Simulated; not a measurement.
# Electrostatic energy and pressure of the pseudo-ion charges in rock-salt MgO

## What is wanted

The energy breakdown of a plane-wave calculation on MgO contains an Ewald term of hundreds of eV an atom, far more than any binding energy. This memo estimates that term and its pressure by hand. Such an estimate shows whether the printed value fits the cell volume and the valence charges, and why the term must not be read as cohesion.

## Model

In a periodic crystal the ion-ion, ion-electron and electron-electron energies each diverge at G = 0. The divergences cancel in a neutral cell, so the code drops these terms. For the ions alone, this amounts to placing the point charges in a uniform background of opposite charge.

The Mg and O sites of rock salt together form a simple cubic array. Their charges, in units of e, can be written Z̄ + Δ and Z̄ − Δ. The energy then has two parts: equal charges Z̄ in the background, and a rock-salt lattice of charges ±Δ. There is no cross term, because the first part produces the same potential at every site and the charges ±Δ weight it to zero. This split is exact.

The approximation enters in the first part. The cubic cell around each ion is replaced by a neutral sphere of the same volume V_a, with radius r_s, and the spheres are taken not to interact. The ion is attracted to its sphere of background, and the background repels itself:

E₁ = −(3/2) Z̄² (e²/4πε₀)/r_s

E₂ = +(3/5) Z̄² (e²/4πε₀)/r_s

Together they give the coefficient −9/10. The second part is half the Madelung energy of an ion pair, with r₀ the nearest-neighbour distance:

E₃ = −(1/2) α_M Δ² (e²/4πε₀)/r₀

At fixed charges every term varies as V_a^(−1/3), so the pressure is

P = −dE/dV_a = E/(3V_a)

## Data

| quantity | symbol | value | unit | origin |
| --- | --- | --- | --- | --- |
| volume an atom | V_a | 9.3543 | Å³ | computed [1] |
| valence charge of the Mg pseudo-ion | Z_1 | 10 | e | property of the data set used in the run |
| valence charge of the O pseudo-ion | Z_2 | 6 | e | property of the data set used in the run |

[1] Computed: unnamed code, plane-wave PAW DFT, PBEsol; relaxation of a reference phase for chemical potentials.

Constants: e^2/4πε_0 = 14.4 eV Å; 160.22 GPa per eV/Å³.

The volume is a computed one, from a relaxation with the PBEsol functional. Starting structures of one or more of the runs were taken from the Materials Project.

The runs behind the computed values (settings):

| task | program | k mesh | cutoff | occupations | volume an atom (Å³) |
| --- | --- | --- | --- | --- | --- |
| relaxation | unnamed code | 11×11×11 | 420 eV | fermi-dirac 0.01 eV | 9.3540 |

The volume in this table is the same as the one used below, rounded to four figures.

## Working

**Lengths and charges.** The sphere radius is

r_s = (3V_a/4π)^(1/3) = (3 × 9.3543 Å³/4π)^(1/3) = 1.3071 Å

Each atom occupies one cube of the simple cubic array, so

r₀ = V_a^(1/3) = (9.3543 Å³)^(1/3) = 2.107 Å

The mean charge and half the difference are

Z̄ = (10 + 6)/2 = 8

Δ = (10 − 6)/2 = 2

**Equal charges in the background.**

E₁ = −1.5 × 8² × 14.4 eV Å/1.3071 Å = −1057.6 eV

E₂ = 0.6 × 8² × 14.4 eV Å/1.3071 Å = 423.04 eV

**Alternating charges.** The Madelung constant is found by Evjen's method. A cube of half-edge 2r₀ is drawn around one ion, and ions on its faces, edges and corners count by the fraction that lies inside, which makes the cube neutral. Each term is sign × number × weight, divided by the distance in units of r₀; opposite charges count as positive.

Evjen sum over the neutral cube of half-edge 2r₀: ions on faces, edges and corners count ½, ¼, ⅛; term = sign × number × weight/distance (pure mathematics):

| shell | number | weight | sign | distance/r₀ | term |
| --- | --- | --- | --- | --- | --- |
| (1,0,0) | 6 | 1 | 1 | 1.000 | 6.000 |
| (1,1,0) | 12 | 1 | −1 | 1.414 | −8.485 |
| (1,1,1) | 8 | 1 | 1 | 1.732 | 4.619 |
| (2,0,0) | 6 | 0.5000 | −1 | 2.000 | −1.500 |
| (2,1,0) | 24 | 0.5000 | 1 | 2.236 | 5.367 |
| (2,1,1) | 24 | 0.5000 | −1 | 2.449 | −4.899 |
| (2,2,0) | 12 | 0.2500 | −1 | 2.828 | −1.061 |
| (2,2,1) | 24 | 0.2500 | 1 | 3.000 | 2.000 |
| (2,2,2) | 8 | 0.1250 | −1 | 3.464 | −0.2887 |

The last column adds up to α_M = 1.752. The converged sum lies a quarter of a per cent lower. The energy an atom is

E₃ = −0.5 × 1.752 × 2² × 14.4 eV Å/2.107 Å = −23.948 eV

This equals the Madelung energy an atom of fully ionic MgO. The reason is that both ions would then hold eight valence electrons, which leaves net charges of ±2.

**Total and pressure.**

E = −1057.6 eV + 423.04 eV − 23.948 eV = −658.51 eV

P = −658.51 eV/(3 × 9.3543 Å³) × 160.22 GPa/(eV/Å³) = −3760 GPa

The negative sign means that this term alone would contract the crystal.

| step | symbol | value | unit |
| --- | --- | --- | --- |
| radius of the sphere of the atomic volume | r_s | 1.3071 | Å |
| mean charge | Z̄ | 8.000 | e |
| half the difference | Δ | 2.000 | e |
| attraction of the ion to its sphere | E_1 | −1057.6 | eV |
| self-energy of the sphere | E_2 | 423.04 | eV |
| nearest-neighbour distance | r_0 | 2.107 | Å |
| Madelung constant of rock salt by the Evjen sum (referred to r₀) | α_M | 1.752 | – |
| Madelung energy an atom | E_3 | −23.948 | eV |
| electrostatic energy an atom | E | −658.51 | eV |
| pressure of this term | P | −3760 | GPa |

## Comparison with the lattice sum

| quantity | this estimate | held against | unit | estimate less reference |
| --- | --- | --- | --- | --- |
| electrostatic energy an atom, against the Ewald sum of the run | −658.51 | −644.38 (a) | eV | −14 (−2.2 %) |

(a) Full calculation, as in [1].

The reference is the Ewald sum of the run, which treats the same point charges in the same background without the sphere approximation. The functional affects it only through the relaxed geometry. The comparison therefore tests the electrostatic model and says nothing about the accuracy of PBEsol.

The estimate is too low by 14 eV, or 2.2 %. The sign is expected: for equal point charges in a uniform background, the ion-sphere energy is a lower bound. The size also fits. For a simple cubic array the sphere value is known to be about two per cent too low, which on the part E₁ + E₂ is roughly 13 eV. The unfinished Madelung sum errs in the same direction, but by less than a tenth of an eV. The sphere approximation thus accounts for essentially the whole miss.

The model does better where the cell around each ion is closer to a sphere, as in close-packed arrays, and worse in open or layered structures. Where the sites are not equivalent in the array, the cross term must also be kept.

## Answer and its use

The Ewald term of MgO is −644.38 eV an atom by the lattice sum, and the hand model reproduces it to about two per cent. The estimated pressure of −3760 GPa carries the same relative error, so its magnitude is too large by roughly 80 GPa.

That is good enough to expose a wrong valence charge or a badly wrong volume. It is useless for comparing crystal structures: even half a per cent of this term is about 3 eV an atom, far more than the energies that separate them.

Neither number is a property of MgO that could be measured. If the Mg potential treated only two electrons as valence, Z̄ would fall from 8 to 4 and the first part of the energy to a quarter, while the crystal stayed the same. Only the sum with the Hartree and ion-electron terms is free of the G = 0 convention. Those two terms together cancel most of the negative pressure, and the kinetic and exchange-correlation energies of the electrons balance the rest.

## What limits the accuracy

The limit is the coefficient 9/10, not an input. To do better, it has to be replaced by the value for the simple cubic array, obtained from a converged lattice sum.

Among the inputs, the charges are exact for the chosen potentials, which leaves the volume. The energy scales as V_a^(−1/3) and the pressure as V_a^(−4/3). A change of one per cent in the volume, taken as an example, shifts the energy by about 2 eV and the pressure by about 50 GPa. An error in the volume hardly affects the comparison above, where both values rest on the same volume.

The run (cell relaxation, PBEsol, MgO, 2 atoms, k-mesh 11×11×11, cutoff 420 eV) took 2.8 s on 4 threads of Intel Xeon Platinum 8375C at 2.90GHz (Ice Lake), shared host.
